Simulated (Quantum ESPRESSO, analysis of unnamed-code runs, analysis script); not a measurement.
# Calculated records

## How much does a low cutoff cost As_N in AlN (P6_3mc)? (Quantum ESPRESSO)

The cell holds 72 atoms: 36 Al, 35 N and 1 As. Its edges and angles: a = 9.345 Å, b = 9.345 Å, c = 9.978 Å, α = 90.0°, β = 90.0°, γ = 120.0°. It derives from AlN (space group P6_3mc). Nearest the centre at fractional (0.556, 0.444, 0.440): As35 at 0.15 Å, Al26 at 2.22 Å, Al58 at 2.22 Å, Al34 at 2.23 Å, Al33 at 2.48 Å, Al37 at 3.09 Å, N27 at 3.13 Å, N59 at 3.13 Å. The cell carries charge +1.

- method: Quantum ESPRESSO plane-wave DFT, PBEsol, GBRV 1.5 PBEsol potentials; relaxation of all atoms of a defect supercell at fixed charge in a uniform background (and 2 further levels or steps)
- program: Quantum ESPRESSO 7.5 and analysis script
- settings of one run: k points one point (1/4, 1/4, 1/4), cutoff 544.228 eV, 148 bands, valence As: 5.0, Al: 3.0, N: 5.0 e, potential kinds As: us, Al: us, N: us, pp set GBRV 1.5 PBEsol, ecut scale 0.9, cell from relaxed with Quantum ESPRESSO at this level in an earlier run
- cost: 6 runs, 42 min in all on 4 MPI ranks of Intel Xeon Platinum 8375C at 2.90GHz (Ice Lake), shared host (the runs of this entry)
- notes: The cell carries charge +1 in a uniform background. The program’s warnings: the system is metallic, specify occupations. Of the steps between neighbouring charges, (0/−1) (4.74 eV) lies outside the gap. Where such a step puts a carrier into a host band, it costs more at these k-points than at the band edge (no band-filling term is applied), and its value means little; where the carrier stays bound, the too small gap or a large relaxation puts the step outside. Limits: one k-point off the zone centre stands for the whole zone; PBEsol makes the gap too small and tends to spread out bound carriers.
- difference in the gap: 0.037 eV
- largest difference in a level: 0.013 eV
- largest difference in a formation energy: 0.016 eV

The corrected levels differ by at most 0.013 eV, at (0/−1), the gaps by 0.037 eV and the formation energies by 0.016 eV. The cutoff of 27 Ry gives (+1/0) at 0.64 eV above the valence top, in a gap of 4.04 eV (charges −1 to +1 were run).

[Hosts, paths, dates, database ids (printed as entryN), source tags and the programs' standing remarks are cut or masked in the printed files.]
